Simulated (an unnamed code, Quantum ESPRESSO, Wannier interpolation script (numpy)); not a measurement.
# VIr: spin Hall conductivity from Wannier functions, part 2 of 2

Aim: the intrinsic spin Hall conductivity of VIr and its change with filling.

unnamed code; PBE, plane waves, spinors with spin–orbit coupling; Wannier interpolation.

So far. Step 4 (Sums over the zone): The model follows the run's bands within 1.5 eV of the Fermi energy to 16 meV r.m.s. and 132 meV at worst, inside the 50 and 400 meV that were set as limits. Step 4 (Sums over the zone): On the meshes from coarse to fine the spin Hall component z:xy at 100 K reads 55, 60 and 51 (hbar/e) S/cm. The last step changes it by about 17 %, so the sum is not converged.

## 5. A changed input

Level of this step: Wannier interpolation of PBE plane-wave DFT on spinors with spin-orbit coupling, PAW potentials; rigid bands, intrinsic parts (Wannier interpolation script (numpy)).

The frozen window is ended under the Fermi energy on purpose, to show what it protects.

berry.in

```
seed = w
model = projections
fermi_energy = 20.90215
temperature = 100
threads = 2
electrons = 14
meshes = 20 20 16  40 40 32
reduce_mesh = true
outer_window = 11.78 62.69
subspace_iterations = 15
spread_steps = 150
start = atomic
l_leaves_out = 2 5  # p shells of the metals
broadening = 0.05
frozen_window = 11.78 20.40
bands_file = bands.tsv
path = 0 0 0  0 0.5 0  0.5 0.5 0  0 0 0  0 0 0.5  0 0.5 0.5
check_window = 1.5
```

The run is started by

```sh
$ python berry.py berry.in
```

What it wrote:

```text
Wannier interpolation of Berry-phase quantities

 bands 88, functions 36, k-points 100 (5 5 4), neighbours 6
 states in the outer window: 64 to 70; frozen: 10 to 16
 subspace: Omega_I = 28.1433 A^2 after 15 iterations; least singular value of the projections 4.22e-02; spread descent 150 steps; share on the trial orbitals 0.9892
 total spread 35.9352 A^2
   n      centre (A)                     spread (A^2)
   1    2.0543    1.3576    1.8248     1.1374
   2    1.3986    2.0533    1.8263     1.1379
   3    1.3854    1.3843    2.5127     1.1087
   4    1.3849    1.3852    1.1384     1.1085
   5    0.7117    1.4022    1.8251     1.1343
   6    0.7145    1.3990    1.8258     1.1375
[...]
sums are averaged over 32 operations of the point group (16 with time reversal)
 Fermi level of the model for 14 electrons at 100 K: 20.9546 eV (+52 meV from the typed one)

 bands on the path within 1.5 eV of the Fermi level: miss against the run's own, r.m.s. 64.1 meV, largest 163 meV (1093 levels)
 model ready after 26 s

 anomalous Hall conductivity at the Fermi level (S/cm)
   mesh            T = 0: yz          zx          xy    |  T: yz          zx          xy       seconds   points summed
   20   20   16          0.0         0.0         0.0  |         0.0         0.0         0.0       9.7      6400
   40   40   32          0.0         0.0         0.0  |         0.0         0.0         0.0      11.4      7500
 mesh 20 20 16: spin Hall z:xy x:yz y:zx      50.0     313.8     222.5; orbital    4072.7    3414.2    2543.1; Nernst   0.000   0.000   0.000
 mesh 40 40 32: spin Hall z:xy x:yz y:zx      37.9     274.3     209.4; orbital    4062.6    3423.4    2549.0; Nernst   0.000   0.000   0.000
 largest part removed by the averaging on the shifted mesh 20 20 16 (noise of model and mesh): ahc 10, shc 22, ohc 75

 at the Fermi level, T = 100 K: states below 13.991, density of states 2.286 /eV a cell
[...]
plasma energies xx yy zz (eV):    7.215    7.215    6.879
[...]
spin Hall conductivity ((hbar/e) S/cm); rows current, columns field
   x         0.0        0.0        0.0
             0.0        0.0      274.3
             0.0     -209.4        0.0
   y         0.0        0.0     -274.3
             0.0        0.0        0.0
           209.4        0.0        0.0
   z         0.0       37.9        0.0
           -37.9        0.0        0.0
             0.0        0.0        0.0
 orbital (atom-centred) Hall conductivity ((hbar/e) S/cm); rows current, columns field
   x         0.0        0.0        0.0
             0.0        0.0     3423.4
             0.0    -2549.0        0.0
   y         0.0        0.0    -3423.4
             0.0        0.0        0.0
          2549.0        0.0        0.0
   z         0.0     4062.6        0.0
         -4062.6        0.0        0.0
             0.0        0.0        0.0
[...]
done after 47 s
```

Wall time 47 s (2 threads of Arm Neoverse V1, shared host); peak memory 0.46 GiB; 69 s of CPU time.

Numbers from this step:

- gauge-invariant spread: 28.14 Å²
- miss along the path near the Fermi energy, r.m.s.: 0.06405 eV
- miss along the path near the Fermi energy, largest: 0.1632 eV
- total spread: 35.94 Å²

The miss along the path goes from 16 to 64 meV r.m.s. This model isn't held to the run's states at the Fermi energy, so its sums don't count.

## 6. A variant

One choice of the model is changed to see whether the results hang on it: another start of the spread descent.

Edit berry.in of step 5 so:

```diff
@@ -9,8 +9,8 @@
 outer_window = 11.78 62.69
+frozen_window = 11.78 23.90
 subspace_iterations = 15
 spread_steps = 150
-start = atomic
 l_leaves_out = 2 5  # p shells of the metals
 broadening = 0.05
-frozen_window = 11.78 20.40
+start = sp3
 bands_file = bands.tsv
```

The run is started by

```sh
$ python berry.py berry.in
```

What it wrote:

```text
Wannier interpolation of Berry-phase quantities

 bands 88, functions 36, k-points 100 (5 5 4), neighbours 6
 states in the outer window: 64 to 70; frozen: 20 to 24
 subspace: Omega_I = 28.2765 A^2 after 15 iterations; least singular value of the projections 4.22e-02; spread descent 150 steps; share on the trial orbitals 0.9895
 total spread 36.1555 A^2
   n      centre (A)                     spread (A^2)
   1    1.9171    1.7633    1.8251     1.1426
   2    1.9171    1.7633    1.8251     1.1426
   3    0.8518    1.0077    1.8267     1.1468
   4    0.8518    1.0077    1.8267     1.1468
   5    1.7621    0.8523    1.8262     1.1516
   6    1.7621    0.8523    1.8262     1.1516
[...]
sums are averaged over 32 operations of the point group (16 with time reversal)
 Fermi level of the model for 14 electrons at 100 K: 20.9102 eV (+8 meV from the typed one)

 bands on the path within 1.5 eV of the Fermi level: miss against the run's own, r.m.s. 16.2 meV, largest 81 meV (1084 levels)
 model ready after 26 s

 anomalous Hall conductivity at the Fermi level (S/cm)
   mesh            T = 0: yz          zx          xy    |  T: yz          zx          xy       seconds   points summed
   20   20   16          0.0         0.0         0.0  |         0.0         0.0         0.0      10.3      6400
   40   40   32          0.0         0.0         0.0  |         0.0         0.0         0.0      11.7      7500
 mesh 20 20 16: spin Hall z:xy x:yz y:zx      58.5     225.8     180.4; orbital    4147.6    3489.2    2481.3; Nernst   0.000   0.000   0.000
 mesh 40 40 32: spin Hall z:xy x:yz y:zx      67.3     242.3     204.3; orbital    4157.3    3490.9    2472.0; Nernst   0.000   0.000   0.000
 largest part removed by the averaging on the shifted mesh 20 20 16 (noise of model and mesh): ahc 4, shc 42, ohc 49

 at the Fermi level, T = 100 K: states below 13.990, density of states 2.361 /eV a cell
[...]
plasma energies xx yy zz (eV):    7.060    7.060    6.783
[...]
spin Hall conductivity ((hbar/e) S/cm); rows current, columns field
   x         0.0        0.0        0.0
             0.0        0.0      242.3
             0.0     -204.3        0.0
   y         0.0        0.0     -242.3
             0.0        0.0        0.0
           204.3        0.0        0.0
   z         0.0       67.3        0.0
           -67.3        0.0        0.0
             0.0        0.0        0.0
 orbital (atom-centred) Hall conductivity ((hbar/e) S/cm); rows current, columns field
   x         0.0        0.0        0.0
             0.0        0.0     3490.9
             0.0    -2472.0        0.0
   y         0.0        0.0    -3490.9
             0.0        0.0        0.0
          2472.0        0.0        0.0
   z         0.0     4157.3        0.0
         -4157.3        0.0        0.0
             0.0        0.0        0.0
[...]
done after 48 s
```

Wall time 48 s (2 threads); peak memory 0.43 GiB.

This step gave:

| Property | Result |
| --- | --- |
| gauge-invariant spread | 28.28 Å² |
| miss along the path near the Fermi energy, r.m.s. | 0.01618 eV |
| miss along the path near the Fermi energy, largest | 0.08129 eV |
| total spread | 36.16 Å² |

On the same mesh the spin Hall value goes from 59.7 to 67 (hbar/e) S/cm, a change of 12 %.

## 7. Summary of results

- spin Hall conductivity z:xy (spin:current,field) at 100 K: 51 (hbar/e) S/cm
- orbital Hall conductivity z:xy at 100 K, atom-centred L of d and f shells and p of p-block atoms: 4139 (hbar/e) S/cm
- Wannier functions: 36, miss along the path 16 meV r.m.s. near the Fermi energy

The spin Hall conductivity z:xy is 51 (hbar/e) S/cm (in doubt, see below). Within ±1.0 eV this spin Hall component is largest in size, about 560, with the Fermi energy shifted by 0.80 eV, and it changes sign in that range; away from zero shift the mesh wasn't checked. The largest component of the tensor is another one, x:yz with 249 on the last mesh and 265 on the one before. In doubt: the spin Hall value (on the coarsest mesh the averaging over the point group removed a part that isn't small against it). Only the intrinsic part is computed; wherever there are carriers, scattering adds side-jump and skew parts of either sign.

[Logs and program files are shortened in this print: banners, set-up blocks, solver, clock and traceback lines can be left out without a mark of their own.]

[Logs are printed without paths, hosts, clocks, repeated set-up lines and the standing remarks that a program may print on its own settings, such as how far it seeks lower states.]

[Hosts, paths, dates, database ids (printed as entryN), source tags and the programs' standing remarks are cut or masked in the printed files.]

[Where a cell is said to come from a database of computed structures, the database is the Materials Project.]

[Lattice constants of own cells that a recipe calls measured were typed without a cited source.]

[This study's Quantum ESPRESSO runs used version 7.5.]
